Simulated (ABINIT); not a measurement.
# Beyond one shot: CaS (Oldhamite)

How far does self-consistency move the gap of CaS (Oldhamite)?

Main program and level: ABINIT 10.8.3; LDA and many-body steps on it, plane waves.

The database entry behind the starting cell differs from later determinations by our own check (0.1 to 0.3 % short, probably kX units), so it need not match the best structure at ambient conditions.

## 1. Starting point

The structure is cubic, space group Fm-3m (No. 225). The conventional cell has a = 5.686 Å, b = 5.686 Å, c = 5.686 Å, α = 90.00°, β = 90.00°, γ = 90.00°. Nearest to Ca lie 6 S at 2.84 Å. Nearest to S lie 6 Ca at 2.84 Å. Farther neighbours and most contacts between anions are not listed.

The cell and positions come from the Crystallography Open Database and are kept as given unless a step says otherwise.

## 2. Empty states on the mesh, 4×4×4 mesh, 54 bands

This step: ABINIT 10.8.3; DFT, LDA, plane waves, norm-conserving pseudopotentials.

The sums over transitions need many empty states on a uniform mesh; this step solves for them.

Input file run.abi:

```
acell 3*1.0 Angstrom
rprim 
  -0.000000000000 2.843000000000 2.843000000000
  2.843000000000 -0.000000000000 2.843000000000
  2.843000000000 2.843000000000 -0.000000000000
ntypat 2
znucl 20 16
natom 2
typat 1 2
xred 
  0.000000000000 0.000000000000 0.000000000000
  0.500000000000 0.500000000000 0.500000000000
pp_dirpath "pseudos"
pseudos "Ca.upf, S.upf"
ecut 30
ngkpt 4 4 4
nshiftk 1
shiftk 0 0 0
kptopt 1
chksymbreak 0
iscf -2
irdden 1
istwfk *1
nband 54
nbdbuf 4
tolwfr 1e-09
nstep 60
prtvol 0
indata_prefix "in"
outdata_prefix "out"
tmpdata_prefix "tmp"
```

On the command line:

```bash
$ OMP_NUM_THREADS=1 mpirun -n 4 abinit run.abi > log
```

Numbers of over 12 decimals in the logs are rounded to 6 here.

The log of the run:

```text
.Version 10.8.3 of ABINIT. v10.8.2 released Aug 2026.

 Symmetries : space group Fm -3 m (#225); Bravais cF (face-center cubic)
[... echo of the input left out ...]
== DATASET  1 ==================================================================
-   mpi_nproc: 4, omp_nthreads: 1 (-1 if OMP is not activated)

--- !DatasetInfo
iteration_state: {dtset: 1, }
dimensions: {natom: 2, nkpt: 8, mband: 54, nsppol: 1, nspinor: 1, nspden: 1, mpw: 2468, }
cutoff_energies: {ecut:  30.0, pawecutdg:  -1.0, }
[...]
1.19877    1.19877    1.19877    1.52722    1.61540    1.61540    1.61540    1.63055
   1.63055    1.64242    1.64242    1.64242    1.66891    1.66891    1.66891    1.71485
   1.75040    1.75040    1.75040    1.79010    1.79010    1.79187
 prteigrs : prtvol=0 or 1, do not print more k-points.

== END DATASET(S) ==============================================================
================================================================================

 -outvars: echo values of variables after computation  --------
            nband          54
             nkpt           8
          spgroup         225
 [... the other variables as echoed above ...]

 Calculation completed.
```

It took 8 s on 4 MPI ranks of Arm Neoverse V1, shared host; peak memory 0.26 GiB; 32 s of CPU time.

This step gave:

```
gap                                                           : 2.141 eV
k of the valence top                                          : 0, 0, 0
k of the conduction bottom                                    : 0.5, 0.5, 0
least direct gap                                              : 2.965 eV
k points computed                                             : 8
lowest point of the top converged band, above the valence top : 43.63 eV
```

On this mesh the gap is 2.141 eV.

The density comes from a self-consistent run that is not shown.

## 3. Screening, 4×4×4 mesh, 50 bands, screening to 106.1 eV

The RPA dielectric matrix is built and inverted for each q.

This step: RPA screening on LDA, plane waves, norm-conserving pseudopotentials.

run.abi, as its differences from that of step 2:

```diff
@@ -20,10 +20,11 @@
 chksymbreak 0
-iscf -2
-irdden 1
 istwfk *1
-nband 54
-nbdbuf 4
-tolwfr 1e-09
-nstep 60
-prtvol 0
+occopt 1
+irdwfk 1
+optdriver 3
+nband 50
+ecuteps 3.9
+inclvkb 2
+awtr 1
+symchi 1
 indata_prefix "in"
```

The log of the run:

```text
.Version 10.8.3 of ABINIT. v10.8.2 released Aug 2026.

 Symmetries : space group Fm -3 m (#225); Bravais cF (face-center cubic)
[... echo of the input left out ...]
== DATASET  1 ==================================================================
-   mpi_nproc: 4, omp_nthreads: 1 (-1 if OMP is not activated)

--- !DatasetInfo
iteration_state: {dtset: 1, }
dimensions: {natom: 2, nkpt: 8, mband: 50, nsppol: 1, nspinor: 1, nspden: 1, mpw: 2468, }
cutoff_energies: {ecut:  30.0, pawecutdg:  -1.0, }
electrons: {nelect:   1.60000000E+01, charge:   0.00000000E+00, occopt:   1.00000000E+00, tsmear:   1.00000000E-02, }

 SCREENING: Calculation of the susceptibility and dielectric matrices

 Based on a program developped by R.W. Godby, V. Olevano, G. Onida, and L. Reining.
 Incorporated in ABINIT by V. Olevano, G.-M. Rignanese, and M. Torrent.
.Using double precision arithmetic ; gwpc =  8

[... cell and pseudopotentials left out ...]
--------------------------------------------------------------------------------

 ==== K-mesh for the wavefunctions ====
 Number of points in the irreducible wedge :     8
[... list of points left out ...]
 Together with 48 symmetry operations and time-reversal symmetry
 yields    64 points in the full Brillouin Zone.

 ==== Q-mesh for the screening function ====
 Number of points in the irreducible wedge :     8
[... list of points left out ...]
 Together with 48 symmetry operations and time-reversal symmetry
 yields    64 points in the full Brillouin Zone.

 setmesh: FFT mesh size selected  =    25x   25x   25
          total number of points  =        15625

 vcoul_init : cutoff-mode = AUXILIARY_FUNCTION
 q-points for optical limit:   1
     1)      0.000010    0.000020    0.000030

- screening: taking advantage of time-reversal symmetry
- Maximum band index for partially occupied states nbvw = 8
- Remaining bands to be divided among processors   nbcw = 42
- Number of bands treated by each node ~10

 Number of electrons calculated from density =   16.0000; Expected =   16.0000
 average of density, n =  0.051590
 r_s =    1.6664
 omega_plasma =   21.9097 [eV]

 calculating chi0 at frequencies [eV] :
  1    0.000000E+00    0.000000E+00
  2    0.000000E+00    2.190973E+01

--------------------------------------------------------------------------------
  q-point number  1        q = ( 0.000000, 0.000000, 0.000000) [r.l.u.]
--------------------------------------------------------------------------------
[... chi0 elements left out ...]
 For q-point:  0.000010 0.000020 0.000030
  dielectric constant =   5.4367
  dielectric constant without local fields =   6.3400

  Average fulfillment of the sum rule on Im[epsilon] for q-point    1 :     57.97  [%]
[... wings left out ...]
  q-point number  2        q = ( 0.250000, 0.000000, 0.000000) [r.l.u.]
--------------------------------------------------------------------------------
[... chi0 elements left out ...]
  Average fulfillment of the sum rule on Im[epsilon] for q-point    2 :     71.66  [%]

 [... 6 further q-points ...]
```

It took 6.1 s on 4 MPI ranks; peak memory 0.46 GiB.

Numbers from this step:

- ε∞ with local fields, on this mesh, along the program's q direction: 5.437
- the same without local fields: 6.34
- plasma frequency: 21.91 eV
- plane waves in the screening matrix: 113

Local fields lower ε∞ by 14 %. On a Γ-centred mesh this coarse the value itself is usually too large, while a short band sum pulls it down.

## 4. G0W0

The self-energy is evaluated for the states that the input lists, and the levels follow from it, in one-shot runs by the linearised quasiparticle equation.

This step: G0W0 on LDA, plane waves, norm-conserving pseudopotentials.

run.abi, as its differences from that of step 3:

```diff
@@ -23,8 +23,17 @@
 irdwfk 1
-optdriver 3
+optdriver 4
 nband 50
+gwcalctyp 0
+ecutsigx 30
+symsigma 1
+nkptgw 2
+kptgw 
+  0.0000000000 0.0000000000 0.0000000000
+  0.5000000000 0.5000000000 0.0000000000
+bdgw 
+  6 12
+  7 10
 ecuteps 3.9
-inclvkb 2
-awtr 1
-symchi 1
+irdscr 1
+ppmodel 1
 indata_prefix "in"
```

The log of the run:

```text
.Version 10.8.3 of ABINIT. v10.8.2 released Aug 2026.

 Symmetries : space group Fm -3 m (#225); Bravais cF (face-center cubic)
[... echo of the input left out ...]
== DATASET  1 ==================================================================
-   mpi_nproc: 4, omp_nthreads: 1 (-1 if OMP is not activated)

--- !DatasetInfo
iteration_state: {dtset: 1, }
dimensions: {natom: 2, nkpt: 8, mband: 50, nsppol: 1, nspinor: 1, nspden: 1, mpw: 2468, }
cutoff_energies: {ecut:  30.0, pawecutdg:  -1.0, }
electrons: {nelect:   1.60000000E+01, charge:   0.00000000E+00, occopt:   1.00000000E+00, tsmear:   1.00000000E-02, }

 SIGMA: Calculation of the GW corrections

 Based on a program developped by R.W. Godby, V. Olevano, G. Onida, and L. Reining.
 Incorporated in ABINIT by V. Olevano, G.-M. Rignanese, and M. Torrent.
.Using double precision arithmetic ; gwpc =  8

[... cell and pseudopotentials left out ...]
--------------------------------------------------------------------------------

 ==== K-mesh for the wavefunctions ====
 Number of points in the irreducible wedge :     8
[... list of points left out ...]
 Together with 48 symmetry operations and time-reversal symmetry
 yields    64 points in the full Brillouin Zone.

 ==== Q-mesh for screening function ====
 Number of points in the irreducible wedge :     8
[... list of points left out ...]
 Together with 48 symmetry operations and time-reversal symmetry
 yields    64 points in the full Brillouin Zone.

 vcoul_init : cutoff-mode = AUXILIARY_FUNCTION
 q-points for optical limit:   1
     1)      0.000010    0.000020    0.000030
 setmesh: FFT mesh size selected  =    40x   40x   40
          total number of points  =        64000

 Number of electrons calculated from density =   16.0000; Expected =   16.0000
 average of density, n =  0.051590
 r_s =    1.6664
 omega_plasma =   21.9097 [eV]

 === KS Band Gaps ===
  >>>> For spin  1
   Minimum direct gap =   2.9650 [eV], located at k-point      :   0.5000  0.5000  0.0000
   Fundamental gap    =   2.1409 [eV], Top of valence bands at :   0.0000  0.0000  0.0000
                                       Bottom of conduction at :   0.5000  0.5000  0.0000
 SIGMA fundamental parameters:
 PLASMON POLE MODEL  1
 number of plane-waves for SigmaX                 2421
 number of plane-waves for SigmaC and W            113
 number of plane-waves for wavefunctions          2421
 number of bands                                    50
 number of independent spin polarizations            1
 number of spinorial components                      1
 number of k-points in IBZ                           8
 number of q-points in IBZ                           8
 number of symmetry operations                      48
 number of k-points in BZ                           64
 number of q-points in BZ                           64
 number of frequencies for dSigma/dE                 9
 frequency step for dSigma/dE [eV]                0.25
 number of omega for Sigma on real axis              0
 max omega for Sigma on real axis  [eV]           0.00
 zcut for avoiding poles [eV]                     0.10

 EPSILON^-1 parameters (SCR file):
 dimension of the eps^-1 matrix on file            113
 dimension of the eps^-1 matrix used               113
 number of plane-waves for wavefunctions          2421
 number of bands                                    50
 number of q-points in IBZ                           8
 number of frequencies                               2
 number of real frequencies                          1
 number of imag frequencies                          1

 matrix elements of self-energy operator (all in [eV])

 Perturbative Calculation

--- !SelfEnergy_ee
iteration_state: {dtset: 1, }
kpoint     : [   0.000,    0.000,    0.000, ]
spin       : 1
KS_gap     :    3.902
QP_gap     :    5.452
Delta_QP_KS:    1.550
data: !SigmaeeData |
     Band     E0 <VxcDFT>   SigX SigC(E0)      Z dSigC/dE  Sig(E)    E-E0       E
        6   4.004 -13.024 -16.098   2.150   0.784  -0.276 -13.748  -0.725   3.279
        7   4.004 -13.024 -16.098   2.150   0.784  -0.276 -13.748  -0.725   3.279
        8   4.004 -13.024 -16.098   2.150   0.784  -0.276 -13.748  -0.725   3.279
        9   7.906  -9.868  -5.092  -3.765   0.816  -0.226  -9.043   0.825   8.731
       10   7.968 -12.379  -6.169  -4.041   0.809  -0.236 -10.623   1.756   9.724
       11   7.968 -12.379  -6.169  -4.041   0.809  -0.236 -10.623   1.756   9.724
       12   7.968 -12.380  -6.169  -4.041   0.809  -0.236 -10.623   1.756   9.724

--- !SelfEnergy_ee
iteration_state: {dtset: 1, }
kpoint     : [   0.500,    0.500,    0.000, ]
spin       : 1
KS_gap     :    2.965
QP_gap     :    5.033
Delta_QP_KS:    2.068
data: !SigmaeeData |
     Band     E0 <VxcDFT>   SigX SigC(E0)      Z dSigC/dE  Sig(E)    E-E0       E
        7   3.180 -12.597 -15.985   2.358   0.781  -0.280 -13.401  -0.804   2.376
        8   3.180 -12.597 -15.985   2.358   0.781  -0.280 -13.401  -0.804   2.376
        9   6.144 -10.499  -5.428  -3.526   0.818  -0.222  -9.235   1.264   7.409
       10   9.468 -15.088  -8.111  -4.144   0.804  -0.243 -12.810   2.279  11.747

== END DATASET(S) ==============================================================
================================================================================

 -outvars: echo values of variables after computation  --------
           etotal      0.0000000000E+00
            nband          50
             nkpt           8
          spgroup         225
 [... the other variables as echoed above ...]

 Calculation completed.
```

Elapsed: 3.6 s, on 4 MPI ranks; peak memory 0.46 GiB; 14 s of CPU time.

Numbers from this step:

| Item | Value |
| --- | --- |
| G0W0 gap on the points computed | 4.13 eV |
| starting gap on the mesh | 2.141 eV |
| k of the valence top | 0, 0, 0 |
| k of the conduction bottom | 0.5, 0.5, 0 |
| Z at the valence top | 0.784 |
| Z at the conduction bottom | 0.818 |
| least direct G0W0 gap on the computed points | 5.033 eV |

The gap on the mesh goes from 2.14 eV to 4.13 eV, a correction of +1.99 eV.

## 5. evGW0, cycle 1

This step: evGW0 on LDA, plane waves, norm-conserving pseudopotentials.

run.abi, as its differences from that of step 4:

```diff
@@ -25,12 +25,24 @@
 nband 50
-gwcalctyp 0
+gwcalctyp 10
 ecutsigx 30
 symsigma 1
-nkptgw 2
+nkptgw 8
 kptgw 
   0.0000000000 0.0000000000 0.0000000000
+  0.2500000000 0.0000000000 0.0000000000
+  0.5000000000 0.0000000000 0.0000000000
+  0.2500000000 0.2500000000 0.0000000000
+  0.5000000000 0.2500000000 0.0000000000
+  -0.2500000000 0.2500000000 0.0000000000
   0.5000000000 0.5000000000 0.0000000000
+  -0.2500000000 0.5000000000 0.2500000000
 bdgw 
-  6 12
-  7 10
+  1 14
+  1 14
+  1 14
+  1 14
+  1 14
+  1 14
+  1 14
+  1 14
 ecuteps 3.9
```

The log of the run:

```text
.Version 10.8.3 of ABINIT. v10.8.2 released Aug 2026.

 Symmetries : space group Fm -3 m (#225); Bravais cF (face-center cubic)
[... echo of the input left out ...]
== DATASET  1 ==================================================================
-   mpi_nproc: 4, omp_nthreads: 1 (-1 if OMP is not activated)

--- !DatasetInfo
iteration_state: {dtset: 1, }
dimensions: {natom: 2, nkpt: 8, mband: 50, nsppol: 1, nspinor: 1, nspden: 1, mpw: 2468, }
cutoff_energies: {ecut:  30.0, pawecutdg:  -1.0, }
electrons: {nelect:   1.60000000E+01, charge:   0.00000000E+00, occopt:   1.00000000E+00, tsmear:   1.00000000E-02, }

 SIGMA: Calculation of the GW corrections

 Based on a program developped by R.W. Godby, V. Olevano, G. Onida, and L. Reining.
 Incorporated in ABINIT by V. Olevano, G.-M. Rignanese, and M. Torrent.
.Using double precision arithmetic ; gwpc =  8

[... cell and pseudopotentials left out ...]
--------------------------------------------------------------------------------

 ==== K-mesh for the wavefunctions ====
 Number of points in the irreducible wedge :     8
[... list of points left out ...]
 Together with 48 symmetry operations and time-reversal symmetry
 yields    64 points in the full Brillouin Zone.

 ==== Q-mesh for screening function ====
 Number of points in the irreducible wedge :     8
[... list of points left out ...]
 Together with 48 symmetry operations and time-reversal symmetry
 yields    64 points in the full Brillouin Zone.

 vcoul_init : cutoff-mode = AUXILIARY_FUNCTION
 q-points for optical limit:   1
     1)      0.000010    0.000020    0.000030
 setmesh: FFT mesh size selected  =    40x   40x   40
          total number of points  =        64000

 Number of electrons calculated from density =   16.0000; Expected =   16.0000
[...]
QP_gap     :    5.033
Delta_QP_KS:    2.068
data: !SigmaeeData |
     Band     E_DFT   <VxcDFT>   E(N-1)  <Hhartree>   SigX  SigC[E(N-1)]    Z     dSigC/dE  Sig[E(N)]  DeltaE  E(N)_pert E(N)_diago
[...]
--- !SelfEnergy_ee
iteration_state: {dtset: 1, }
kpoint     : [  -0.250,    0.500,    0.250, ]
spin       : 1
KS_gap     :    6.250
QP_gap     :    8.637
Delta_QP_KS:    2.387
data: !SigmaeeData |
     Band     E_DFT   <VxcDFT>   E(N-1)  <Hhartree>   SigX  SigC[E(N-1)]    Z     dSigC/dE  Sig[E(N)]  DeltaE  E(N)_pert E(N)_diago
[...]
13    10.643   -15.971    10.643    26.615    -7.724    -4.919     0.789    -0.268   -13.346     2.625    13.268    13.972
       14    13.169   -14.466    13.169    27.634    -7.296    -4.823     0.782    -0.279   -12.631     1.835    15.003    15.515

 New Fermi energy :        1.978701E-01 Ha ,    5.384319E+00 eV
 New Exchange energy :    -6.878034E+00 Ha ,   -1.871608E+02 eV

 === QP Band Gaps ===
  >>>> For spin  1
   Minimum direct gap =   5.5385 [eV], located at k-point      :   0.5000  0.5000  0.0000
   Fundamental gap    =   4.6098 [eV], Top of valence bands at :   0.0000  0.0000  0.0000
                                       Bottom of conduction at :   0.5000  0.5000  0.0000

 writing QP data on file : out_QPS

 Convergence of QP corrections
 >>>>> For spin  1 <<<<<
.  kptgw no:  1; Maximum DeltaE = (   4.501   0.221) for band index:  1
.  kptgw no:  2; Maximum DeltaE = (   5.301   0.218) for band index:  1
.  kptgw no:  3; Maximum DeltaE = (   5.227   0.200) for band index:  1
[...]
.  kptgw no:  7; Maximum DeltaE = (   4.353   0.123) for band index:  1
.  kptgw no:  8; Maximum DeltaE = (   4.150   0.134) for band index:  1

== END DATASET(S) ==============================================================
================================================================================

 -outvars: echo values of variables after computation  --------
           etotal      0.0000000000E+00
            nband          50
             nkpt           8
          spgroup         225
 [... the other variables as echoed above ...]

 Calculation completed.
```

Wall time 27 s (4 MPI ranks); peak memory 0.96 GiB.

Numbers from this step:

* quasiparticle gap on the mesh: 4.610 eV
* gap of the density functional on the mesh: 2.141 eV
* k of the valence top: 0, 0, 0
* k of the conduction bottom: 0.5, 0.5, 0
* Z at the valence top: 0.784
* Z at the conduction bottom: 0.818
* least direct quasiparticle gap on the computed points: 5.538 eV

Against G0W0 in ABINIT (4×4×4 mesh, 50 bands, screening to 106.1 eV, Godby-Needs plasmon pole), the gap moves by +0.480 eV. This first cycle still uses the starting levels; it takes the full correction, at all points of the mesh, and its linearised value is 4.130 eV.

## 6. evGW0, cycle 2

The corrected levels of the last cycle go back in.

run.abi, as its differences from that of step 5:

```diff
@@ -50,2 +50,3 @@
 ppmodel 1
+irdqps 1
 indata_prefix "in"
```

The log of the run:

```text
.Version 10.8.3 of ABINIT. v10.8.2 released Aug 2026.

 Symmetries : space group Fm -3 m (#225); Bravais cF (face-center cubic)
[... echo of the input left out ...]
== DATASET  1 ==================================================================
-   mpi_nproc: 4, omp_nthreads: 1 (-1 if OMP is not activated)

--- !DatasetInfo
iteration_state: {dtset: 1, }
dimensions: {natom: 2, nkpt: 8, mband: 50, nsppol: 1, nspinor: 1, nspden: 1, mpw: 2468, }
cutoff_energies: {ecut:  30.0, pawecutdg:  -1.0, }
[...]
.  kptgw no:  3; Maximum DeltaE = (  -4.592  -0.203) for band index:  1
[...]
.  kptgw no:  7; Maximum DeltaE = (  -4.645  -0.131) for band index:  1
.  kptgw no:  8; Maximum DeltaE = (  -3.699  -0.650) for band index:  1

== END DATASET(S) ==============================================================
================================================================================

 -outvars: echo values of variables after computation  --------
           etotal      0.0000000000E+00
            nband          50
             nkpt           8
          spgroup         225
 [... the other variables as echoed above ...]

 Calculation completed.
```

The job ended after 27 s (4 MPI ranks; peak memory 0.96 GiB; 1.8 min of CPU time).

Numbers from this step:

```
quasiparticle gap on the mesh                         : 4.414 eV
gap of the density functional on the mesh             : 2.141 eV
k of the valence top                                  : 0, 0, 0
k of the conduction bottom                            : 0.5, 0.5, 0
least direct quasiparticle gap on the computed points : 5.33 eV
```

Against the cycle before, the gap moves by −0.196 eV.

(Part 1 of 3 ends here.)

[Paths, hosts, dates, memory and timing lines, banners, echoed tables and standing remarks are left out of the program output.]

[Logs are printed without paths, hosts, clocks, repeated set-up lines and the standing remarks that a program may print on its own settings, such as how far it seeks lower states.]

[Runs of the session that timed out or met a known fault of the program may be left out.]

[Hosts, paths, dates, database ids (printed as entryN), source tags and the programs' standing remarks are cut or masked in the printed files.]

[G0W0 gaps are taken among the corrected bands and points alone; a level outside them can change the order at an edge.]

[Where the unnamed code stands beside ABINIT at settings called matched, ABINIT's density can come from a denser mesh and the files from another edition; pairs whose starting gaps differed by over 0.03 eV were left out, so agreement reads better than it is.]
